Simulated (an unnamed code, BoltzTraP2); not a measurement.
# Strain and the band edges of CsLuS2

Aim: how do the band edges of CsLuS2 move and split under small strains? The cell was relaxed beforehand at this level; its volume lies 3.5 % under that of the starting entry.

Calculated with the unnamed code; DFT PBEsol, scalar-relativistic, plane waves, PAW.

### 1. The structure

Symmetry: R-3m, No. 166, trigonal system. Conventional cell: a = 3.951 Å, b = 3.951 Å, c = 23.722 Å, α = 90.00°, β = 90.00°, γ = 120.00°. Cs has 6 S at 3.40 Å nearest. Lu has 6 S at 2.69 Å nearest. S has 3 Lu at 2.69 Å and 3 Cs at 3.40 Å nearest. Farther neighbours and most contacts between anions are not listed.

As a file:

```cif
data_structure
_symmetry_space_group_name_H-M 'P 1'
_symmetry_Int_Tables_number 1
_cell_length_a 8.2299
_cell_length_b 8.2299
_cell_length_c 8.2299
_cell_angle_alpha 27.779
_cell_angle_beta 27.779
_cell_angle_gamma 27.779
_cell_volume 106.91
loop_
_atom_site_label
_atom_site_type_symbol
_atom_site_fract_x
_atom_site_fract_y
_atom_site_fract_z
_atom_site_occupancy
Cs1 Cs 0.00000 0.00000 0.00000 1
Lu2 Lu 0.50000 0.50000 0.50000 1
S3 S 0.77301 0.77301 0.77301 1
S4 S 0.22699 0.22699 0.22699 1
```

### 2. Tighter thresholds

The runs that follow take small differences, which need a base closer to rest than an ordinary relaxation gives.

input.yaml

```yaml
crystal:
  lattice:
    - [1.9755687465, 1.1405951476, 7.9074355538]
    - [-1.9755687465, 1.1405951476, 7.9074355538]
    - [0.0, -2.2811902952, 7.9074355538]
  atoms:
    - { symbol: Cs, position: [1.0, 0.0, 0.0] }
    - { symbol: Lu, position: [0.5, 0.5, 0.5] }
    - { symbol: S, position: [0.7730063418, 0.7730063418, 0.7730063418] }
    - { symbol: S, position: [0.2269936582, 0.2269936582, 0.2269936582] }
kpoints:
  mp_grid: { grid: [9, 9, 9] }
hamiltonian:
  xc: pbesol
scf:
  occupations: { method: fixed }
output:
  forces: true
  stress: true
  eigenvalues: true
relax:
  adjacent_minimum: "off"
  f_tol: 0.001
  max_steps: 60
  cell: { stress_tol: 0.01 }
```

Started as:

```bash
dft run input.yaml --threads 2 --pin off --max-ram 5120MiB --backend cpu --events-out ev --progress --plain --runs-dir out
```

Numbers of over 12 decimals in the logs are rounded to 6 here.

The log of the run:

```text
[...]
cell:  # Å, volume = 106.8815 Å³
    - [1.975404, 1.140500, 7.906787]
    - [-1.975404, 1.140500, 7.906787]
    - [0, -2.281000, 7.906787]
  atoms:
    - { symbol: Cs, position: [1.0, 5.551115123125783e-17, 0.0] }
    - { symbol: Lu, position: [0.5, 0.5, 0.5] }
    - { symbol: S, position: [0.772995, 0.772995, 0.772995] }
    - { symbol: S, position: [0.227005, 0.227005, 0.227005] }
[key lines of the parts left out:]
SCF converged after 9 iterations
Free energy (F): -21974.449061 eV
Fermi energy:    7.904092 eV
P = ⅓ Tr σ = 0.0004 GPa (0.004 kbar)
```

The job ended after 14 s (2 threads of Intel Xeon 6975P-C (Granite Rapids), shared host; peak memory 0.62 GiB; 27 s of CPU time).

Little changed from the start: no atom moved by 0.005 Å and no cell edge by 0.1 %.

Numbers from this step:

```yaml
free_energy: -21974.4491 eV
pressure: 4.39e-4 GPa
energy_per_atom: -5493.6123 eV
volume_per_atom: 26.72 Å³
vbm_k: 0, 0, 0
cbm_k: 0.1111, -0.4444, -0.4444
gap_on_the_ground_state_mesh: 1.886 eV
direct_gap_on_the_ground_state_mesh: 2.577 eV
```

### 3. Effective masses

Central differences along 13 directions give the curvature at each extremum. Two step lengths are used, which the caption names.

input.yaml

```yaml
crystal:
  lattice:
    - [1.9754043768, 1.1405002487, 7.9067865285]
    - [-1.9754043768, 1.1405002487, 7.9067865285]
    - [0.0, -2.2810004974, 7.9067865285]
  atoms:
    - { symbol: Cs, position: [1.0, 0.0, 0.0] }
    - { symbol: Lu, position: [0.5, 0.5, 0.5] }
    - { symbol: S, position: [0.7729947329, 0.7729947329, 0.7729947329] }
    - { symbol: S, position: [0.2270052671, 0.2270052671, 0.2270052671] }
kpoints:
  mp_grid: { grid: [9, 9, 9] }
hamiltonian:
  xc: pbesol
scf:
  occupations: { method: gaussian, width: 0.01 }
  n_extra_bands: 10
output:
  eigenvalues: true
  eigenstates:
    kpoints:
      - [0.0, -0.5, -0.5]
      - [0.002515163, -0.502515163, -0.5]
      - [0.00145213, -0.49854787, -0.50290426]
      - [0.010067233, -0.489932767, -0.489932767]
      - [0.0028053, -0.500751678, -0.502053622]
      - [0.000751678, -0.5028053, -0.497946378]
      - [0.008897098, -0.49465988, -0.492881391]
      - [-0.00534012, -0.508897098, -0.507118609]
      [... 151 more points cut here ...]
checkpoint:
  read: start.run
  write: ck
  compress: false
  write_wavefunctions: false
  write_every: 100000
```

The log of the run:

```text
Warning: checkpoint.read: basis.xc_grid differs: saved 2, current 1 (points along each axis for each point of the dense box; where the key is left out runs that use forces, runs that use the stress, dielectric runs by a finite field, finite-displacement phonons, runs of phonons.displacement_patterns under a GGA or a meta-GGA, phonons by method: dfpt, dielectric runs by the response, runs on support functions, runs on [...]
[...]
--- Band table (eV; the first three rows and the last of 85) ---
  k-point 0: bands = [... 19 lower, 6.1093, 7.7989, 7.9041, 7.9041, 10.6635, 11.5234, 11.5390, 11.5390, ... 6 higher]
  k-point 1: bands = [... 19 lower, 6.1600, 7.3006, 7.7278, 7.7320, 10.9872, 11.3928, 11.8300, 12.0668, ... 6 higher]
  k-point 2: bands = [... 19 lower, 6.2764, 6.4016, 7.3813, 7.5290, 10.8925, 11.6723, 12.4506, 12.5142, ... 6 higher]
  k-point 84: bands = [... 19 lower, 6.1849, 7.3052, 7.4181, 7.6781, 11.0204, 11.7077, 11.8715, 12.0747, ... 6 higher]
[key lines of the parts left out:]
SCF converged after 2 iterations
Free energy (F): -21974.449090 eV
Fermi energy:    8.847170 eV
```

It took 8.3 s on 2 threads; peak memory 0.61 GiB.

Numbers from this step:

* gap: 1.846 eV
* least direct gap at the extrema: 2.563 eV

Principal masses from central differences at 0.008 and 0.03 1/Å; none where several bands meet, where no mass tensor could be fitted or where the gap at the point is too small for a parabola. Band extrema:

| band | point | k1 | k2 | k3 | valleys in the zone | degeneracy | E - E_VBM (eV) | direct gap there (eV) | m1 (m_e) | m2 (m_e) | m3 (m_e) | DOS mass of one valley (m_e) | conductivity mass (m_e) | non-parabolicity (1/eV) |
| --- | --- | --- | --- | --- | --- | --- | --- | --- | --- | --- | --- | --- | --- | --- |
| conduction | F | 0 | -0.5 | -0.5 | 3 | 1 | 1.846 | 2.563 | 0.259 | 0.408 | 1.31 | 0.517 | 0.424 | - |
| conduction | Γ | 0 | 0 | 0 | 1 | 1 | 2.759 | 2.759 | 0.413 | 0.413 | 0.487 | 0.436 | 0.435 | - |
| valence | Γ | 0 | 0 | 0 | 1 | 2 | 0 | 2.759 | - | - | - | - | - | - |

The refined gap is 1.846 eV, 40 meV under the value on the ground-state mesh, which misses an extremum. Spin–orbit coupling is left out, and with these heavy atoms it can move the edges and change the masses.

### 4. Strained cell: uniform, +0.5 %

Uniform scaling of the cell gives the volume potentials and the stiffness against it.

The cell differs from the one that the last finished run ended in (a 8.229 → 8.270 Å, b 8.229 → 8.270 Å, c 8.229 → 8.270 Å).

input.yaml

```yaml
crystal:
  lattice:
    - [1.9852813987, 1.14620275, 7.9463204612]
    - [-1.9852813987, 1.14620275, 7.9463204612]
    - [0.0, -2.2924054999, 7.9463204612]
  atoms:
    - { symbol: Cs, position: [1.0, 0.0, 0.0] }
    - { symbol: Lu, position: [0.5, 0.5, 0.5] }
    - { symbol: S, position: [0.7729947329, 0.7729947329, 0.7729947329] }
    - { symbol: S, position: [0.2270052671, 0.2270052671, 0.2270052671] }
kpoints:
  mp_grid: { grid: [6, 6, 6] }
hamiltonian:
  xc: pbesol
scf:
  occupations: { method: gaussian, width: 0.01 }
  n_extra_bands: 8
output:
  forces: true
  stress: true
  eigenvalues: true
  eigenstates:
    kpoints: [[0.0, 0.5, 0.5], [0.5, 0.0, 0.5], [0.5, 0.5, 0.0], [0.0, 0.0, 0.0]]
  write_potential: true
  volumetric_format: npy
relax:
  adjacent_minimum: "off"
  f_tol: 0.002
  max_steps: 30
```

The log of the run:

```text
[...]
--- Relaxed structure (4 steps of the walk, 3 accepted, 0 SCFs on fresh bases) ---
  F+E_penalty+E_count = -21974.44364928 eV   max|allowed force component| = 2.968e-4 eV/Å
  atoms:
    - { symbol: Cs, position: [1.000000, -5.551115123125783e-17, -5.551115123125783e-17] }
    - { symbol: Lu, position: [0.500000, 0.500000, 0.5] }
    - { symbol: S, position: [0.773339, 0.773339, 0.773339] }
    - { symbol: S, position: [0.226661, 0.226661, 0.226661] }
[key lines of the parts left out:]
SCF converged after 4 iterations
Free energy (F): -21974.443649 eV
Fermi energy:    8.666376 eV
P = ⅓ Tr σ = -0.6767 GPa (-6.767 kbar)
```

Run time: 7.7 s. Hardware: 2 threads; peak memory 0.53 GiB.

Relaxation path:

| step | energy less that of the first step (eV) | largest force component (eV/Å) |
| --- | --- | --- |
| 1 | 0.0000 | 0.0733 |
| 2 | 0.0002 | 0.0844 |
| 3 | -0.0006 | 0.0003 |
| 4 | -0.0006 | 0.0003 |

Relaxation step 2 was tried and not accepted.

The run keeps the 12 symmetry operations that it works with, so distortions that break them were not tested.

The relaxed structure:

```xyz
4
Lattice="1.9853 1.1462 7.9463 -1.9853 1.1462 7.9463 0.0000 -2.2924 7.9463" Properties=species:S:1:pos:R:3 pbc="T T T"
Cs    1.9853    1.1462    7.9463
Lu    0.0000    0.0000   11.9195
S     0.0000    0.0000   18.4356
S     0.0000    0.0000    5.4034
```

From the run's Fermi level; bands 1 to 23 are filled. Levels at the listed points:

| k1 | k2 | k3 | band 21 (eV) | band 22 (eV) | band 23 (eV) | band 24 (eV) | band 25 (eV) | band 26 (eV) |
| --- | --- | --- | --- | --- | --- | --- | --- | --- |
| 0 | 0.5 | 0.5 | -2.532 | -1.763 | -1.651 | 0.9415 | 3.088 | 4.087 |
| 0.5 | 0 | 0.5 | -2.532 | -1.763 | -1.651 | 0.9415 | 3.088 | 4.087 |
| 0.5 | 0.5 | 0 | -2.532 | -1.763 | -1.651 | 0.9415 | 3.088 | 4.087 |
| 0 | 0 | 0 | -1.052 | -0.9415 | -0.9415 | 1.792 | 2.632 | 2.697 |

The pressure is -0.68 GPa.

First to last step the energy falls by 0.001 eV; the largest move, 0.008 Å, is that of S3 and 1 other atom alike.

### 5. Strained cell: uniform, -0.5 %

The same strain reversed: the difference of the two runs gives the linear term.

The cell differs from the one that the last finished run ended in (a 8.270 → 8.188 Å, b 8.270 → 8.188 Å, c 8.270 → 8.188 Å).

Changes to input.yaml since step 4:

```diff
@@ -2,5 +2,5 @@
   lattice:
-    - [1.9852813987, 1.14620275, 7.9463204612]
-    - [-1.9852813987, 1.14620275, 7.9463204612]
-    - [0.0, -2.2924054999, 7.9463204612]
+    - [1.965527355, 1.1347977475, 7.8672525959]
+    - [-1.965527355, 1.1347977475, 7.8672525959]
+    - [0.0, -2.269595495, 7.8672525959]
   atoms:
```

The log of the run:

```text
[...]
Crystal: 4 atoms, lattice volume = 105.286 Å³
Basis set: ecut = 420 eV, 2085 PW (Γ), FFT grids on a1−a2, a2, −a2+a3, exchange–correlation on 54×120×54 points (8 copies of the dense FFT grid, shifted against one another)
Bands: 31, of which v1, the nominal top of the filled ones, is band 23 counted from 1 (22 counted from 0)
Symmetry: 12 space group operations
[...]
--- Relaxed structure (4 steps of the walk, 3 accepted, 0 SCFs on fresh bases) ---
  F+E_penalty+E_count = -21974.44325484 eV   max|allowed force component| = 1.096e-4 eV/Å
  atoms:
    - { symbol: Cs, position: [1.0, 0.0, 0.0] }
    - { symbol: Lu, position: [0.5, 0.5, 0.500000] }
    - { symbol: S, position: [0.772661, 0.772661, 0.772661] }
    - { symbol: S, position: [0.227339, 0.227339, 0.227339] }
[key lines of the parts left out:]
SCF converged after 4 iterations
Free energy (F): -21974.443255 eV
Fermi energy:    8.992356 eV
P = ⅓ Tr σ = 0.7558 GPa (7.558 kbar)
```

Wall time 7.7 s (2 threads); peak memory 0.52 GiB; 15 s of CPU time.

Relaxation path:

| step | energy less that of the first step (eV) | largest force component (eV/Å) |
| --- | --- | --- |
| 1 | 0.0000 | 0.0747 |
| 2 | 0.0003 | 0.0942 |
| 3 | -0.0006 | 0.0001 |
| 4 | -0.0006 | 0.0001 |

Relaxation step 2 was tried and not accepted.

Forces are held to the 12 operations that the run works with; a distortion that breaks them can't arise in this run.

Final coordinates:

```
Cs Lu S
1.0
     1.96553    1.13480    7.86725
    -1.96553    1.13480    7.86725
     0.00000   -2.26960    7.86725
Cs Lu S
1 1 2
Direct
  0.00000 0.00000 0.00000
  0.50000 0.50000 0.50000
  0.77266 0.77266 0.77266
  0.22734 0.22734 0.22734
```

From the run's Fermi level; bands 1 to 23 are filled. Levels at the listed points:

| k1 | k2 | k3 | band 21 (eV) | band 22 (eV) | band 23 (eV) | band 24 (eV) | band 25 (eV) | band 26 (eV) |
| --- | --- | --- | --- | --- | --- | --- | --- | --- |
| 0 | 0.5 | 0.5 | -2.561 | -1.721 | -1.626 | 0.9023 | 3.184 | 4.209 |
| 0.5 | 0 | 0.5 | -2.561 | -1.721 | -1.626 | 0.9023 | 3.184 | 4.209 |
| 0.5 | 0.5 | 0 | -2.561 | -1.721 | -1.626 | 0.9023 | 3.184 | 4.209 |
| 0 | 0 | 0 | -1.002 | -0.9023 | -0.9023 | 1.876 | 2.725 | 2.725 |

The pressure is 0.76 GPa.

### 6. Strained cell: along x, +0.5 %

A stretch along x gives the potentials and stresses for that axis.

Changes to input.yaml since step 5:

```diff
@@ -2,5 +2,5 @@
   lattice:
-    - [1.965527355, 1.1347977475, 7.8672525959]
-    - [-1.965527355, 1.1347977475, 7.8672525959]
-    - [0.0, -2.269595495, 7.8672525959]
+    - [1.9852813987, 1.1405002487, 7.9067865285]
+    - [-1.9852813987, 1.1405002487, 7.9067865285]
+    - [0.0, -2.2810004974, 7.9067865285]
   atoms:
```

The log of the run:

```text
[...]
Crystal: 4 atoms, lattice volume = 107.416 Å³
Basis set: ecut = 420 eV, 2109 PW (Γ), FFT grids on a1−a2, a2, −a2+a3, exchange–correlation on 54×120×54 points (8 copies of the dense FFT grid, shifted against one another)
Bands: 31, of which v1, the nominal top of the filled ones, is band 23 counted from 1 (22 counted from 0)
Symmetry: 4 space group operations
[...]
--- Relaxed structure (3 steps of the walk, 2 accepted, 0 SCFs on fresh bases) ---
  F+E_penalty+E_count = -21974.44638050 eV   max|allowed force component| = 8.535e-4 eV/Å
  atoms:
    - { symbol: Cs, position: [1.000000, 5.551115123125783e-17, 0.0] }
    - { symbol: Lu, position: [0.500000, 0.500000, 0.500000] }
    - { symbol: S, position: [0.773292, 0.773292, 0.772753] }
    - { symbol: S, position: [0.226708, 0.226708, 0.227247] }
[key lines of the parts left out:]
SCF converged after 5 iterations
Free energy (F): -21974.446380 eV
Fermi energy:    8.772126 eV
P = ⅓ Tr σ = -0.2124 GPa (-2.124 kbar)
```

Run time: 12 s. Hardware: 2 threads; peak memory 0.59 GiB; 23 s of CPU time.

Hardly anything moved in the relaxation; the energy changed by under 0.2 meV an atom.

From the run's Fermi level; bands 1 to 23 are filled. Levels at the listed points:

| k1 | k2 | k3 | band 21 (eV) | band 22 (eV) | band 23 (eV) | band 24 (eV) | band 25 (eV) | band 26 (eV) |
| --- | --- | --- | --- | --- | --- | --- | --- | --- |
| 0 | 0.5 | 0.5 | -2.537 | -1.747 | -1.64 | 0.9338 | 3.131 | 4.121 |
| 0.5 | 0 | 0.5 | -2.537 | -1.747 | -1.64 | 0.9338 | 3.131 | 4.121 |
| 0.5 | 0.5 | 0 | -2.562 | -1.775 | -1.637 | 0.9244 | 3.127 | 4.133 |
| 0 | 0 | 0 | -1.032 | -0.9452 | -0.9244 | 1.836 | 2.66 | 2.68 |

### 7. Strained cell: along x, -0.5 %

The same strain reversed: the difference of the two runs gives the linear term.

Changes to input.yaml since step 6:

```diff
@@ -2,4 +2,4 @@
   lattice:
-    - [1.9852813987, 1.1405002487, 7.9067865285]
-    - [-1.9852813987, 1.1405002487, 7.9067865285]
+    - [1.965527355, 1.1405002487, 7.9067865285]
+    - [-1.965527355, 1.1405002487, 7.9067865285]
     - [0.0, -2.2810004974, 7.9067865285]
```

The log of the run:

```text
[...]
Crystal: 4 atoms, lattice volume = 106.347 Å³
Basis set: ecut = 420 eV, 2105 PW (Γ), FFT grids on a1−a2, a2, −a2+a3, exchange–correlation on 54×120×54 points (8 copies of the dense FFT grid, shifted against one another)
Bands: 31, of which v1, the nominal top of the filled ones, is band 23 counted from 1 (22 counted from 0)
Symmetry: 4 space group operations
[...]
--- Relaxed structure (3 steps of the walk, 2 accepted, 0 SCFs on fresh bases) ---
  F+E_penalty+E_count = -21974.44621712 eV   max|allowed force component| = 8.678e-4 eV/Å
  atoms:
    - { symbol: Cs, position: [1.0, 1.1102230246251565e-16, -5.551115123125783e-17] }
    - { symbol: Lu, position: [0.5, 0.5, 0.5] }
    - { symbol: S, position: [0.772696, 0.772696, 0.773258] }
    - { symbol: S, position: [0.227304, 0.227304, 0.226742] }
[key lines of the parts left out:]
SCF converged after 5 iterations
Free energy (F): -21974.446217 eV
Fermi energy:    8.889898 eV
P = ⅓ Tr σ = 0.2457 GPa (2.457 kbar)
```

Wall time 12 s (2 threads); peak memory 0.58 GiB; 23 s of CPU time.

No atom moved by 0.005 Å in the relaxation.

From the run's Fermi level; bands 1 to 23 are filled. Levels at the listed points:

| k1 | k2 | k3 | band 21 (eV) | band 22 (eV) | band 23 (eV) | band 24 (eV) | band 25 (eV) | band 26 (eV) |
| --- | --- | --- | --- | --- | --- | --- | --- | --- |
| 0 | 0.5 | 0.5 | -2.561 | -1.744 | -1.645 | 0.9049 | 3.133 | 4.168 |
| 0.5 | 0 | 0.5 | -2.561 | -1.744 | -1.645 | 0.9049 | 3.133 | 4.168 |
| 0.5 | 0.5 | 0 | -2.536 | -1.716 | -1.648 | 0.9143 | 3.137 | 4.156 |
| 0 | 0 | 0 | -1.03 | -0.9263 | -0.9048 | 1.829 | 2.69 | 2.728 |

### 8. Strained cell: along z, +0.5 %

A stretch along z gives the potentials and stresses for that axis.

The cell differs from the one that the last finished run ended in (a 8.227 → 8.267 Å, b 8.227 → 8.267 Å, c 8.229 → 8.267 Å).

Changes to input.yaml since step 7:

```diff
@@ -2,5 +2,5 @@
   lattice:
-    - [1.965527355, 1.1405002487, 7.9067865285]
-    - [-1.965527355, 1.1405002487, 7.9067865285]
-    - [0.0, -2.2810004974, 7.9067865285]
+    - [1.9754043768, 1.1405002487, 7.9463204612]
+    - [-1.9754043768, 1.1405002487, 7.9463204612]
+    - [0.0, -2.2810004974, 7.9463204612]
   atoms:
```

The log of the run:

```text
[...]
Crystal: 4 atoms, lattice volume = 107.416 Å³
Basis set: ecut = 420 eV, 2109 PW (Γ), FFT grids on a1−a2, a2, −a2+a3, exchange–correlation on 54×120×54 points (8 copies of the dense FFT grid, shifted against one another)
Bands: 31, of which v1, the nominal top of the filled ones, is band 23 counted from 1 (22 counted from 0)
Symmetry: 12 space group operations
[...]
--- Relaxed structure (3 steps of the walk, 2 accepted, 0 SCFs on fresh bases) ---
  F+E_penalty+E_count = -21974.44618008 eV   max|allowed force component| = 4.389e-5 eV/Å
  atoms:
    - { symbol: Cs, position: [1.000000, -5.551115123125783e-17, 0.0] }
    - { symbol: Lu, position: [0.5, 0.5, 0.5] }
    - { symbol: S, position: [0.773113, 0.773113, 0.773113] }
    - { symbol: S, position: [0.226887, 0.226887, 0.226887] }
[key lines of the parts left out:]
SCF converged after 5 iterations
Free energy (F): -21974.446180 eV
Fermi energy:    8.781149 eV
P = ⅓ Tr σ = -0.2382 GPa (-2.382 kbar)
```

Elapsed: 6.3 s, on 2 threads; peak memory 0.52 GiB; 12 s of CPU time.

[end of part 1 of 2]

[Launcher and loader lines and one remark on files are left out of these logs.]

[Logs are printed without paths, hosts, clocks, repeated set-up lines and the standing remarks that a program may print on its own settings, such as how far it seeks lower states.]

[Hosts, paths, dates, database ids (printed as entryN), source tags and the programs' standing remarks are cut or masked in the printed files.]
